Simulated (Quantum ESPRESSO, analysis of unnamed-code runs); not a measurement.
Computed results, one entry a study.

**Vibrations at H_O in VInO4 (Cmcm) from displaced atoms (Quantum ESPRESSO)**

The cell holds 48 atoms: 8 V, 8 In, 31 O and 1 H. Its edges and angles: a = 10.784 Å, b = 8.760 Å, c = 10.261 Å, α = 68.6°, β = 49.1°, γ = 62.3°. It derives from VInO4. Nearest the centre at fractional (0.354, 0.602, 0.398): H29 at 0.13 Å, V5 at 1.66 Å, In16 at 2.18 Å, O18 at 2.65 Å, O45 at 2.72 Å, O34 at 2.72 Å, O23 at 2.89 Å, O22 at 2.89 Å. The cell carries charge +1.

| Item | Value |
| --- | --- |
| method | Quantum ESPRESSO plane-wave DFT, PBEsol, GBRV 1.5 PBEsol potentials; relaxation of all atoms of a defect supercell at fixed charge in a uniform background (and 2 further levels or steps) |
| program | Quantum ESPRESSO 7.5 and analysis of the unnamed code runs 0.2.0 |
| settings of one run | cutoff 612.256 eV, 205 bands, valence H: 1.0, V: 13.0, In: 13.0, O: 6.0 e, potential kinds H: us, V: us, In: us, O: us |
| cost | 19 runs, 41 min in all on 4 MPI ranks of Arm Neoverse V1, shared host (the runs of this entry) |
| notes | The cell carries charge +1 in a uniform background. The program’s warnings: negative rho. Limits: harmonic modes at zero temperature, one cell at the zone centre, and PBEsol’s own bond lengths, which move frequencies by a few per cent; hydrogen in a bridge or a short hydrogen bond is strongly anharmonic, and modes on the outer displaced atoms depend on the cut. |
| atoms displaced | 3 |
| highest modes | 1601, 759, 589, 545 cm⁻¹ |
| highest mode lies on | H29, share 0.98 |

The highest mode lies at 1601 cm⁻¹, with a share of 0.98 on H29. In the relaxed cell the nearest neighbours of H29 are V5 at 1.72 Å, In16 at 2.06 Å and O18 at 2.62 Å.

[Hosts, paths, dates, database ids (printed as entryN), source tags and the programs' standing remarks are cut or masked in the printed files.]
